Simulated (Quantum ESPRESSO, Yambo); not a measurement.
# Excitons of MgF2 (Sellaite) on ever denser meshes, part 4 of 4

Aim: the absorption spectrum of MgF2 (Sellaite) with electron-hole interaction, and what each part of the kernel does.

Quantum ESPRESSO 7.5 and Yambo 5.3.0; PBE and many-body steps on it, plane waves. Known limits of the many-body steps: not at the basis limit; coarse k mesh; bindings not settled in the k mesh.

So far. Step 15 (k mesh (4×4×6)): The lowest state lies at 9.490 eV, 1.626 eV under the direct gap. Step 16 (Empty states on the mesh, 6×6×8 mesh, 48 bands): On this mesh the gap is 7.151 eV.

### Step 18. k mesh (6×6×8)

This step: Bethe-Salpeter equation on PBE with a scissors shift, plane waves, norm-conserving pseudopotentials.

Input file bse14.in:

```
optics
bss
bse
em1s
dipoles
rim_cut
RandQpts= 1000000
RandGvec= 1 RL
Chimod= "HARTREE"
BSKmod= "SEX"
BSEmod= "resonant"
BSSmod= "h"
BSENGexx= 30 Ry
BSENGBlk= 4 Ry
% BSEQptR
 1 | 1 |
%
% BSEBands
 15 | 27 |
%
% BEnRange
 0 | 14 | eV
%
% BDmRange
 0.1 | 0.1 | eV
%
BEnSteps= 141
% BLongDir
 1 | 0 | 0 |
%
% BndsRnXs
 1 | 48 |
%
NGsBlkXs= 4 Ry
% LongDrXs
 1 | 1 | 1 |
%
% KfnQP_E
 3.964 | 1.0 | 1.0 |
%
BSHayTrs= -0.02
```

Started as:

```sh
> OMP_NUM_THREADS=1 mpirun -n 4 yambo -F bse14.in -J bse14 -C bse14 > bse14.log
```

Output:

```text
 Yambo, version 5.3.0

 [02] CORE Variables Setup
 =========================

  [... cell, symmetries and grids as in the set-up ...]

  [02.05] Energies & Occupations
  ==============================

  [X] === General ===
  [X] Electronic Temperature                        :  0.000000  0.000000 [eV K]
  [X] Bosonic    Temperature                        :  0.000000  0.000000 [eV K]
  [X] Finite Temperature mode                       : no
  [X] El. density                                   :  0.73525E+24 [cm-3]
[...]
============================

   [08.01.07] Haydock Solver in the optics basis @q1 using the hermitian scheme
   ============================================================================

   Accuracy (requested)      : -0.020000 [o/o]

   [WARNING] [EPS_extend] Possible inaccuracy in the EPS prolungation

   [WARNING] [EPS_extend] Possible inaccuracy in the EPS prolungation

   [WARNING] [EPS_extend] Possible inaccuracy in the EPS prolungation

[...]
[WARNING] [EPS_extend] Possible inaccuracy in the EPS prolungation

   [WARNING] [EPS_extend] Possible inaccuracy in the EPS prolungation
   Iterations                :   84

 [11] Game Over & Game summary
```

This step gave:

| Item | Value |
| --- | --- |
| transitions in the window | 8640 |
| direct gap of the transition levels | 11.12 eV |

The ε₂ has structure finer than the step of the table below, so its rows give means over 0.25 eV, whole bins alone (the curve runs from 0 to 14 eV). Peaks (eV: height): BSE 9.900: 7.90; no electron-hole interaction 12.300: 0.657, 13.500: 1.03.

Field along x; broadening 0.1 eV; transition window only. Limits: finite bands, cutoff and mesh; exciton not shown settled in the k mesh. ε₂ against photon energy; means over each step:

```tsv
photon energy (eV)	BSE	no electron-hole interaction
0.25	0.00157	8.8e-4
0.50	0.00165	9.1e-4
0.75	0.00173	9.4e-4
1.00	0.00181	9.7e-4
1.25	0.00191	0.00101
1.50	0.00201	0.00105
1.75	0.00212	0.00109
2.00	0.00224	0.00113
2.25	0.00237	0.00117
2.50	0.00251	0.00122
2.75	0.00266	0.00127
3.00	0.00284	0.00133
3.25	0.00302	0.00138
3.50	0.00323	0.00145
3.75	0.00347	0.00151
4.00	0.00373	0.00158
4.25	0.00402	0.00166
4.50	0.00435	0.00174
4.75	0.00472	0.00183
5.00	0.00515	0.00193
5.25	0.00564	0.00203
5.50	0.00621	0.00214
5.75	0.00687	0.00227
6.00	0.00766	0.00240
6.25	0.00860	0.00255
6.50	0.00973	0.00271
6.75	0.0111	0.00290
7.00	0.0129	0.00310
7.25	0.0151	0.00332
7.50	0.0179	0.00357
7.75	0.0218	0.00386
8.00	0.0272	0.00419
8.25	0.0351	0.00456
8.50	0.0474	0.00499
8.75	0.0682	0.00550
9.00	0.109	0.00610
9.25	0.204	0.00682
9.50	0.556	0.00771
9.75	3.21	0.00882
10.00	4.25	0.0103
10.25	0.776	0.0122
10.50	0.339	0.0150
10.75	0.595	0.0194
11.00	0.506	0.0281
11.25	0.502	0.0606
11.50	0.881	0.123
11.75	0.878	0.256
12.00	0.774	0.428
12.25	0.671	0.567
12.50	0.434	0.554
12.75	0.548	0.504
13.00	0.640	0.456
13.25	0.656	0.616
13.50	0.558	0.860
13.75	0.593	0.736
```

The window of bands is narrower than in the first exciton run, so this row is not like for like with it.

The program warns that the window of bands cuts a degenerate level, which breaks the symmetry of states and spectrum.

### Step 19. The runs together

```tsv
run	mesh	transitions	broadening (eV)	direct gap (eV)	lowest state (eV)	binding (eV)	mesh cell's term (eV)	tallest peak (eV)	height
excitons	4×4×4	3072	0.1	11.115	9.488	1.628	1.324	9.90	5.35
triplet (no exchange term)	4×4×4	3072	0.1	11.115	9.299	1.817	1.324	-	-
field along z	4×4×4	3072	0.1	11.115	-	-	-	10.20	9.07
beyond Tamm-Dancoff	4×4×4	2304	0.1	11.115	9.501	1.614	1.324	9.90	5.33
finite momentum (q 2)	4×4×4	2560	0.1	-	9.708	-	-	10.80	7.17
finite momentum (q 3)	4×4×4	2560	0.1	-	10.168	-	-	11.20	2.11
RPA with local fields (no direct term)	4×4×4	3072	0.1	11.115	-	-	-	13.90	1.73
k mesh (4×4×6)	4×4×6	4608	0.1	11.115	9.490	1.626	1.187	9.90	6.31
k mesh (6×6×8)	6×6×8	8640	0.1	11.115	-	-	-	9.90	7.90
```

### Step 20. Summary of results

```
excitons                               : lowest state 9.488 eV (not settled in the k mesh)
triplet (no exchange term)             : lowest state 9.299 eV (not settled in the k mesh)
field along z                          : tallest peak 10.2 eV
beyond Tamm-Dancoff                    : lowest state 9.501 eV (not settled in the k mesh)
finite momentum (q 2)                  : lowest state 9.708 eV (not settled in the k mesh)
finite momentum (q 3)                  : lowest state 10.168 eV (not settled in the k mesh)
RPA with local fields (no direct term) : tallest peak 13.9 eV
k mesh (4×4×6)                         : lowest state 9.490 eV (not settled in the k mesh)
k mesh (6×6×8)                         : tallest peak 9.9 eV
```

What this shows: On the 4×4×4 mesh the lowest exciton lies at 9.488 eV, 1.628 eV below the direct gap; one cell of the mesh carries a screened Coulomb term of 1.32 eV by a cubic estimate, rough for this lattice, so this binding is not shown settled. That state is dark or weak; the first strong one lies at 9.852 eV. Bindings below are those of the lowest state. Triplet (no exchange term), against «excitons (4×4×4)»: the lowest state moves by −0.189 eV (keys changed: BSENGexx, BEnSteps and BEnRange). Triplets are dark. Field along z, against «excitons (4×4×4)»: the tallest peak goes from 9.90 eV to 10.20 eV (keys changed: BSSmod, BSHayTrs and BLongDir). Beyond Tamm-Dancoff, against «excitons (4×4×4)»: the lowest state moves by +0.014 eV (keys changed: BSEBands, BSEmod, BEnSteps, BEnRange and the band window). Finite momentum (q 2), against «excitons (4×4×4)»: the lowest state moves by +0.221 eV (keys changed: BSEBands, BSEQptR, BEnSteps, BEnRange and the band window). Finite momentum (q 3), against «excitons (4×4×4)»: the lowest state moves by +0.681 eV (keys changed: BSEBands, BSEQptR, BEnSteps, BEnRange and the band window). RPA with local fields (no direct term), against «excitons (4×4×4)»: the tallest peak goes from 9.90 eV to 13.90 eV (keys changed: BSKmod, BSSmod and BSHayTrs). k mesh (4×4×6), against «excitons (4×4×4)»: the lowest state stays within 0.01 eV (keys changed: BndsRnXs, NGsBlkXs, BSENGBlk, BEnSteps, BEnRange and the mesh). k mesh (6×6×8), against «k mesh (4×4×6)»: the tallest peak stays (keys changed: BSEBands, BSSmod, BEnSteps, BEnRange, BSHayTrs, the mesh and the band window). A rigid shift treats all transitions alike. In the G0W0 table the openings from the upper filled bands to the empty bands at the same k run from +3.95 to +4.35 eV (median +4.15), where the shift is +3.96 eV, so peaks stand off by such differences. Lines within a few meV of each other can be one level split by numerical noise, or distinct levels. Screening is static and electronic alone, and only transitions inside the band window count. The 4×4×4 mesh is coarse for this cell, which bears on the long-range parts of exchange and screening.

[Paths, hosts, dates, memory and timing lines, banners, echoed tables and standing remarks are left out of the program output.]

[Logs are printed without paths, hosts, clocks, repeated set-up lines and the standing remarks that a program may print on its own settings, such as how far it seeks lower states.]

[Runs of the session that timed out or met a known fault of the program may be left out.]

[Hosts, paths, dates, database ids (printed as entryN), source tags and the programs' standing remarks are cut or masked in the printed files.]
